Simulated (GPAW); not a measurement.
# Calculated records

### Dielectric function and optical constants of PbI2

It takes space group P-3m1 (No. 164, trigonal). Conventional cell: a = 4.555 Å, b = 4.555 Å, c = 6.977 Å, α = 90.00°, β = 90.00°, γ = 120.00°. Pb has 6 I at 3.21 Å nearest. I has 3 Pb at 3.21 Å nearest. Farther neighbours and most contacts between anions are not listed.

```xyz
3
Lattice="4.5550 0.0000 0.0000 -2.2775 3.9447 0.0000 0.0000 0.0000 6.9770" Properties=species:S:1:pos:R:3 pbc="T T T"
Pb    0.0000    0.0000    0.0000
I     2.2775    1.3149    5.1281
I     0.0000    2.6298    1.8489
```

```yaml
method: DFT, LDA, plane-wave PAW (GPAW data sets), scalar-relativistic, RPA, optical limit (and 2 further levels or steps)
program: GPAW 26.7.0
settings_of_one_run: response mesh 12×12×6, line width 0.1 eV, local field cutoff 80 eV, cutoff 500 eV, RPA kernel
cost: 3 runs, 14 min in all on 1 thread of Arm Neoverse V2, shared host (the runs of this entry)
notes: Excitons and phonon-assisted transitions are missing; LDA gaps are as a rule too small, which pulls the onset down and ε∞ up, while the missing spin-orbit coupling works the other way with such heavy atoms. Distinct maxima of Im ε, read by a parabola through the highest points, lie at 3.86 eV (14) and 7.68 eV (3.3) for E ∥ x.
electronic_dielectric_constant_eps_infinity_mean_over_x_y_and_z_by_symmetry_where_fewer_were_run_rpa: 6.03
main_peak_of_im_epsilon_first_axis: 3.86 eV
```

At this level (LDA, RPA) PbI2 has a mean ε∞ = 6.03 and n = 2.61 at 1550 nm (E ∥ x), and Im ε peaks at 3.9 eV (E ∥ x). On the mesh the gap is 2.02 eV and the least direct gap 2.02 eV.

[Machine, clock and banner lines and Python warnings are left out of the logs.]

[Logs are printed without paths, hosts, clocks, repeated set-up lines and the standing remarks that a program may print on its own settings, such as how far it seeks lower states.]

[Hosts, paths, dates, database ids (printed as entryN), source tags and the programs' standing remarks are cut or masked in the printed files.]
